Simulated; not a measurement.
# Sr_Sc in Sc2Si2O7 (C2/m), charge −1, part 3 of 3

Wanted: the geometry of Sr_Sc at charge −1 in Sc2Si2O7 (C2/m), and the states that it brings. We take a cell of 88 host atoms with 1 Sc taken out and 1 Sr put in.

Plane-wave PAW DFT, PBEsol; relaxation and single points of a defect supercell at fixed charge in a uniform background.

So far. Step 3 (Single point): Under PBEsol at the first k-point of a 2×2×2 shifted mesh, the highest filled state is spread over 21 of 88 atoms, and the lowest empty one, 4.52 eV above it, is spread over 16 of 88 atoms.

### Step 4. A twin run

Level of this step: plane-wave PAW DFT, PBEsol; relaxation of a defect supercell at fixed charge, one choice changed.

The first relaxation is repeated from another random start, with a change in its input.

Contents of qm1.try0/input.yaml:

```yaml
crystal:
  lattice:
    - [6.47940647, -8.4892219, -0.00147621]
    - [6.47940647, 8.4892219, -0.00147621]
    - [-2.05694992, 0.0, 9.16228642]
  atoms:
    - { symbol: Sc, position: [0.15477578, 0.34522422, 0.0] }
    - { symbol: Sc, position: [0.34522422, 0.15477578, 0.0] }
[... 2 atom lines left out ...]
    - { symbol: O, position: [0.46119842, 0.30237877, 0.39406996] }
[... 41 atom lines left out ...]
    - { symbol: Si, position: [0.61304912, 0.11304912, 0.20363986] }
    - { symbol: Si, position: [0.88695088, 0.38695088, 0.29636014] }
[... 3 atom lines left out ...]
    - { symbol: O, position: [0.80237877, 0.46119842, 0.39406996] }
[... 2 atom lines left out ...]
    - { symbol: O, position: [0.69845462, 0.19845462, 0.36071448] }
    - { symbol: Sr, position: [0.65477578, 0.34522422, 0.5] }
    - { symbol: Sc, position: [0.84522422, 0.15477578, 0.5] }
    - { symbol: Si, position: [0.61304912, 0.11304912, 0.70363986] }
    - { symbol: Si, position: [0.88695088, 0.38695088, 0.79636014] }
[... 2 atom lines left out ...]
    - { symbol: O, position: [0.53880158, 0.19762123, 0.60593004] }
[... 2 atom lines left out ...]
    - { symbol: O, position: [0.80154538, 0.30154538, 0.63928552] }
[... 17 atom lines left out ...]
    - { symbol: O, position: [0.69762123, 0.53880158, 0.60593004] }
[... 4 atom lines left out ...]
    - { symbol: O, position: [0.69845462, 0.69845462, 0.86071448] }
  host:
    repeats: [2, 2, 2]
    atoms:
      - { symbol: Sc, position: [0.30955155, 0.69044845, 0.0] }
      - { symbol: Sc, position: [0.69044845, 0.30955155, 0.0] }
      # ... 9 more atoms of the perfect host
total_charge: -1
basis:
  ecutwfc: 420
  xc_grid: 2
hamiltonian:
  xc: pbesol
kpoints:
  mp_grid: { grid: [1, 1, 1] }
scf:
  occupations: { method: fixed }
  max_iter: 60
output:
  forces: true
  charged_corrections:
    epsilon: [[3.73, 0.0, 0.05], [0.0, 3.63, 0.0], [0.05, 0.0, 3.43]]
    static_epsilon: [[12.14, 0.0, -0.56], [0.0, 10.01, 0.0], [-0.56, 0.0, 9.26]]
    defect_position: [0.654838, 0.345162, 0.5]
relax:
  f_tol: 0.2
  max_steps: 40
  random_displacement: { amplitude: 0.08, seed: 6717 }
```

On the command line:

```
$ dft run input.yaml --threads 4 --pin off --max-ram 6594MiB --backend cpu --events-out ev --progress --plain --runs-dir out
```

Numbers of over 12 decimals in the logs are rounded to 6 here.

The program printed:

```text
[...]
Crystal: 88 atoms, lattice volume = 1007.894 Å³
Basis set: ecut = 420 eV, 19713 PW (Γ), exchange–correlation on 144×144×128 points (8 copies of the dense FFT grid, shifted against one another)
Bands: 376, of which v1, the nominal top of the filled ones, is band 288 counted from 1 (287 counted from 0)
Symmetry: 1 space group operations
k-points: 1
[...]
SCF iter   1: F=—  HF=-76636.981995 eV  |F-HF|=—  |Δ(HF+E_count)|=         —  Δρ=1.69e-2  dr2=2.23e0  ethr=1.77e-3  ⟨swp⟩=4.0  Hψ=1269  notcnv=0  defer=84
[...]
SCF iter   7: F=-76636.331220 eV  HF=-76636.331233 eV  |F-HF|=1.28e-5  |Δ(HF+E_count)|=   5.69e-5  Δρ=5.59e-5  dr2=2.51e-5  ethr=9.52e-9  ⟨swp⟩=4.0  Hψ=949  notcnv=0
SCF 1 converged in 7 iterations: F = -76636.331220 eV  dr2 = 2.51e-5
[...]
relax step   1: F+E_penalty+E_count = -76636.33122001 eV  Δ(F+E_penalty+E_count) = +0.000e0 eV  max|allowed force component| = 7.344e0 eV/Å  Δτ_max = 0.0000 Å  (7 SCF iters, dr2 threshold 1.00e-4 eV, accepted)
[...]
relax step   2: F+E_penalty+E_count = -76642.47457128 eV  Δ(F+E_penalty+E_count) = -6.143e0 eV  max|allowed force component| = 4.008e0 eV/Å  Δτ_max = 0.1998 Å  (6 SCF iters, dr2 threshold 1.00e-4 eV, accepted)
[...]
relax step   5: F+E_penalty+E_count = -76645.29453753 eV  Δ(F+E_penalty+E_count) = -4.081e-2 eV  max|allowed force component| = 1.248e-1 eV/Å  Δτ_max = 0.0867 Å  (8 SCF iters, accepted)
NSCF: frozen V_eff on 1 k-points
[...]
SCF converged after 8 iterations
Free energy (F): -76645.294538 eV
[...]
[... 42 atoms left out ...]
  atom  48  Si     0.02108093     0.00870676     0.05069420
  [... 3 atoms left out ...]
  atom  52  O     -0.03553614    -0.01214987     0.01561178
  [... 2 atoms left out ...]
  atom  55  O     -0.01456327     0.05497212    -0.01910376
  atom  56  Sr    -0.03052085    -0.11128196     0.00317234
  atom  57  Sc    -0.02935381    -0.01482361     0.02282601
  atom  58  Si    -0.01162194    -0.05295479    -0.01939308
  [... 3 atoms left out ...]
  atom  62  O     -0.00326038     0.05059923     0.02116489
  [... 2 atoms left out ...]
  atom  65  O      0.01749291     0.05028494    -0.04004784
  [... 17 atoms left out ...]
  atom  83  O      0.00494290     0.03247309     0.00915550
  [... 5 atoms left out ...]
  max |Σ_I F_I| component: 1.75e-4 eV/Å
[...]
--- Band table (eV) ---
[...]
--- Relaxed structure (5 steps of the walk, 5 accepted, 0 SCFs on fresh bases) ---
  F+E_penalty+E_count = -76645.29453753 eV   max|allowed force component| = 1.248e-1 eV/Å
  atoms:
    - { symbol: Sc, position: [0.154080, 0.346977, -0.005627] }
    - { symbol: Sc, position: [0.344839, 0.156261, 1.4611882759770595e-5] }
[...]
- { symbol: O, position: [0.428032, 0.272618, 0.373473] }
[...]
- { symbol: Si, position: [0.892018, 0.390751, 0.293723] }
[...]
- { symbol: O, position: [0.822862, 0.483716, 0.386125] }
[...]
- { symbol: O, position: [0.702533, 0.191557, 0.355125] }
    - { symbol: Sr, position: [0.641328, 0.358299, 0.500232] }
    - { symbol: Sc, position: [0.840883, 0.157458, 0.500771] }
    - { symbol: Si, position: [0.608100, 0.106749, 0.707541] }
    [... 3 atoms left out ...]
    - { symbol: O, position: [0.516093, 0.175493, 0.613166] }
    [... 2 atoms left out ...]
    - { symbol: O, position: [0.805323, 0.294238, 0.647214] }
    [... 17 atoms left out ...]
    - { symbol: O, position: [0.725636, 0.570907, 0.628081] }
    [... 5 atoms left out ...]
[key lines of the parts left out:]
Fermi energy:    6.319192 eV
```

It took 41 s on 4 threads of Arm Neoverse V2, shared host; peak memory 1.4 GiB.

The run converged with other settings, drawn as a test and not checked for convergence; the results below rest on the first set.

What was changed: loose forces.

Its energy stands 0.009 eV above that of the sound run.

### Step 5. A variation

The first relaxation is repeated from undisplaced atoms, with a change in its input.

qm1.try1/input.yaml, as its differences from qm1.try0/input.yaml of step 4:

```diff
@@ -44,3 +44,3 @@
 scf:
-  occupations: { method: fixed }
+  occupations: { method: fermi_dirac, width: 0.01 }
   max_iter: 60
@@ -53,4 +53,4 @@
 relax:
-  f_tol: 0.2
+  f_tol: 0.02
   max_steps: 40
-  random_displacement: { amplitude: 0.08, seed: 6717 }
+  escape_saddle: false
```

The program printed:

```text
[...]
Crystal: 88 atoms, lattice volume = 1007.894 Å³
Basis set: ecut = 420 eV, 19713 PW (Γ), exchange–correlation on 144×144×128 points (8 copies of the dense FFT grid, shifted against one another)
Bands: 376, of which v1, the nominal top of the filled ones, is band 288 counted from 1 (287 counted from 0)
Symmetry: 2 space group operations
[...]
k-points: 1
[...]
SCF iter   1: F=—  HF=-76642.703550 eV  |F-HF|=—  |Δ(HF+E_count)|=         —  Δρ=1.68e-2  dr2=2.19e0  ethr=1.77e-3  ⟨swp⟩=5.0  Hψ=1497  notcnv=0  defer=32
[...]
SCF iter   8: F=-76642.066742 eV  HF=-76642.066741 eV  |F-HF|=4.97e-7  |Δ(HF+E_count)|=   1.20e-6  Δρ=7.28e-6  dr2=5.07e-7  ethr=1.74e-9  ⟨swp⟩=4.0  Hψ=1021  notcnv=0
SCF 1 converged in 8 iterations: F = -76642.066742 eV  dr2 = 5.07e-7
[...]
relax step   1: F+E_penalty+E_count = -76642.06674164 eV  Δ(F+E_penalty+E_count) = +0.000e0 eV  max|allowed force component| = 3.578e0 eV/Å  Δτ_max = 0.0000 Å  (8 SCF iters, dr2 threshold 1.00e-5 eV, accepted)
[...]
relax step   2: F+E_penalty+E_count = -76644.65051615 eV  Δ(F+E_penalty+E_count) = -2.584e0 eV  max|allowed force component| = 9.704e-1 eV/Å  Δτ_max = 0.1990 Å  (6 SCF iters, dr2 threshold 1.00e-4 eV, accepted)
[...]
relax step   5: F+E_penalty+E_count = -76645.24580311 eV  Δ(F+E_penalty+E_count) = -1.150e-1 eV  max|allowed force component| = 5.885e-1 eV/Å  Δτ_max = 0.2000 Å  (7 SCF iters, dr2 threshold 2.87e-5 eV, accepted)
[...]
relax step   8: F+E_penalty+E_count = -76645.30333305 eV  Δ(F+E_penalty+E_count) = -8.170e-4 eV  max|allowed force component| = 5.537e-3 eV/Å  Δτ_max = 0.0106 Å  (6 SCF iters, accepted)
[...]
SCF converged after 6 iterations
Free energy (F): -76645.303333 eV
[...]
Internal energy: -76645.303333 eV  (E = F + TS)
E sigma→0 (E₀):  -76645.303333 eV
Fermi energy:    8.492996 eV
[...]
--- Forces (eV/Å), atoms counted from 1 ---
  atom   1  Sc     0.00014782    -0.00029819     0.00214730
  atom   2  Sc    -0.00341370    -0.00044088     0.00060584
  [... 2 atoms left out ...]
  atom   5  O     -0.00223457    -0.00171834    -0.00044423
  [... 42 atoms left out ...]
  atom  48  Si     0.00436945    -0.00011645     0.00251326
  [... 3 atoms left out ...]
  atom  52  O      0.00067072    -0.00012643    -0.00233909
  [... 2 atoms left out ...]
  atom  55  O      0.00141945     0.00367938     0.00470968
  atom  56  Sr    -0.00000000    -0.00295720    -0.00000000
  atom  57  Sc     0.00000000    -0.00284294     0.00000000
  atom  58  Si    -0.00436945    -0.00011645    -0.00251326
  [... 3 atoms left out ...]
  atom  62  O     -0.00067072    -0.00012643     0.00233909
  [... 2 atoms left out ...]
  atom  65  O     -0.00141945     0.00367938    -0.00470968
  [... 17 atoms left out ...]
  atom  83  O      0.00223457    -0.00171834     0.00044423
  [... 5 atoms left out ...]
  max |Σ_I F_I| component: 1.28e-4 eV/Å
[...]
--- Band table (eV) ---
[...]
--- Relaxed structure (8 steps of the walk, 8 accepted, 0 SCFs on fresh bases) ---
  F+E_penalty+E_count = -76645.30333305 eV   max|allowed force component| = 5.537e-3 eV/Å
  atoms:
    - { symbol: Sc, position: [0.154467, 0.347743, -0.006165] }
    - { symbol: Sc, position: [0.345874, 0.157269, -0.000470] }
[...]
- { symbol: O, position: [0.428082, 0.272812, 0.372407] }
[...]
- { symbol: Si, position: [0.893073, 0.391482, 0.293088] }
[...]
- { symbol: O, position: [0.824075, 0.483928, 0.386463] }
[...]
- { symbol: O, position: [0.703111, 0.192544, 0.354578] }
    - { symbol: Sr, position: [0.641642, 0.358358, 0.5] }
    - { symbol: Sc, position: [0.841668, 0.158332, 0.5] }
    - { symbol: Si, position: [0.608518, 0.106927, 0.706912] }
    [... 3 atoms left out ...]
    - { symbol: O, position: [0.516072, 0.175925, 0.613537] }
    [... 2 atoms left out ...]
    - { symbol: O, position: [0.807456, 0.296889, 0.645422] }
    [... 17 atoms left out ...]
    - { symbol: O, position: [0.727188, 0.571918, 0.627593] }
    [... 5 atoms left out ...]
```

Wall time 63 s (4 threads); peak memory 1.4 GiB; 3.9 min of CPU time.

The change under test: symmetric start. Keys that steer the run, such as step limits, occupations and the start, can differ too, as the input shows.

The steps of the relaxation:

| step | energy less that of the first step (eV) | largest force component (eV/Å) |
| --- | --- | --- |
| 1 | 0.0000 | 3.5778 |
| 2 | -2.5838 | 0.9704 |
| 3 | -2.9168 | 1.0276 |
| 4 | -3.0641 | 0.4171 |
| 5 | -3.1791 | 0.5885 |
| 6 | -3.2298 | 0.0977 |
| 7 | -3.2358 | 0.0477 |
| 8 | -3.2366 | 0.0055 |

Forces are held to the 2 operations that the run works with; a distortion that breaks them can't arise in this run.

The atoms that moved most (Å):

| atom | dx | dy | dz | length |
| --- | --- | --- | --- | --- |
| O5 | -0.362 | 0.030 | -0.198 | 0.414 |
| O83 | 0.362 | 0.030 | 0.198 | 0.414 |
| O52 | 0.304 | 0.009 | -0.070 | 0.312 |
| O62 | -0.304 | 0.009 | 0.070 | 0.312 |
| O31 | 0.016 | -0.248 | -0.169 | 0.301 |
| O64 | -0.016 | -0.248 | 0.169 | 0.301 |
| O86 | 0.028 | -0.207 | -0.183 | 0.278 |
| O75 | -0.028 | -0.207 | 0.183 | 0.278 |

With the change (symmetric start) the relaxation ends 0.000 eV below the first, level with it.

From the caveats of place-levels on the PBEsol run of this state at a 2×2×2 shifted mesh, each cut to its opening words:

- charge −1: how wide its charge is, is not read beside other atoms or cores, and a band state would take no correction
- charge −1: its displacements don't fall off away from the defect: farther atoms stand 0.082 Å off the host's places

The relaxation ends 37 meV an atom lower, with a largest force component of 0.0055 eV/Å.

### Step 6. Results

```json
{
 "charge": "−1",
 "total moment": "none, the run has no spin polarisation",
 "energy gained in the first finished relaxation of this state as set up": "8.06 eV, from the randomly displaced start",
 "largest displacement from the ideal sites": "0.42 Å",
 "neighbours of Sr56": "O 2.31, O 2.32, O 2.37, O 2.37, O 2.51, O 2.51 Å",
 "correction by place-levels, image charge and alignment (PBEsol)": "0.10 eV",
 "move of Sr56 off its site": "0.23 Å",
 "highest filled state at the first k-point": "spread over 21 of 88 atoms",
 "lowest empty state at the first k-point": "4.52 eV above it, spread over 16 of 88 atoms"
}
```

In words: At charge −1 the cell relaxes by 8.06 eV from its start (a figure that depends in part on that start) in its first finished relaxation; after the last one (PBEsol) atoms stand up to 0.42 Å from the ideal sites; at the first k-point the highest filled state is spread over 21 of 88 atoms and the lowest empty one lies 4.52 eV above it. place-levels (PBEsol) holds charge −1 at 0 μB, and puts (0/−1) at 0.26 eV above the valence top, with a gap of 4.43 eV. The energy fell by 8.062 eV from the randomly displaced start; against the sites as typed, O5 ends farthest off, by 0.42 Å, once the mean shift is taken out. With the change (symmetric start) the relaxation ends 0.000 eV below the first, level with it. What this leaves open: PBEsol makes the gap too small and tends to spread out bound carriers.

[Logs are printed without paths, hosts, clocks, repeated set-up lines and the standing remarks that a program may print on its own settings, such as how far it seeks lower states.]

[Hosts, paths, dates, database ids (printed as entryN), source tags and the programs' standing remarks are cut or masked in the printed files.]

[A defect's name tells the site on which it was built; relaxed atoms can leave that site.]

[For some hosts the program warned that the k-mesh of the response run may be too coarse for force constants and the static dielectric constant; such warnings are not shown here.]
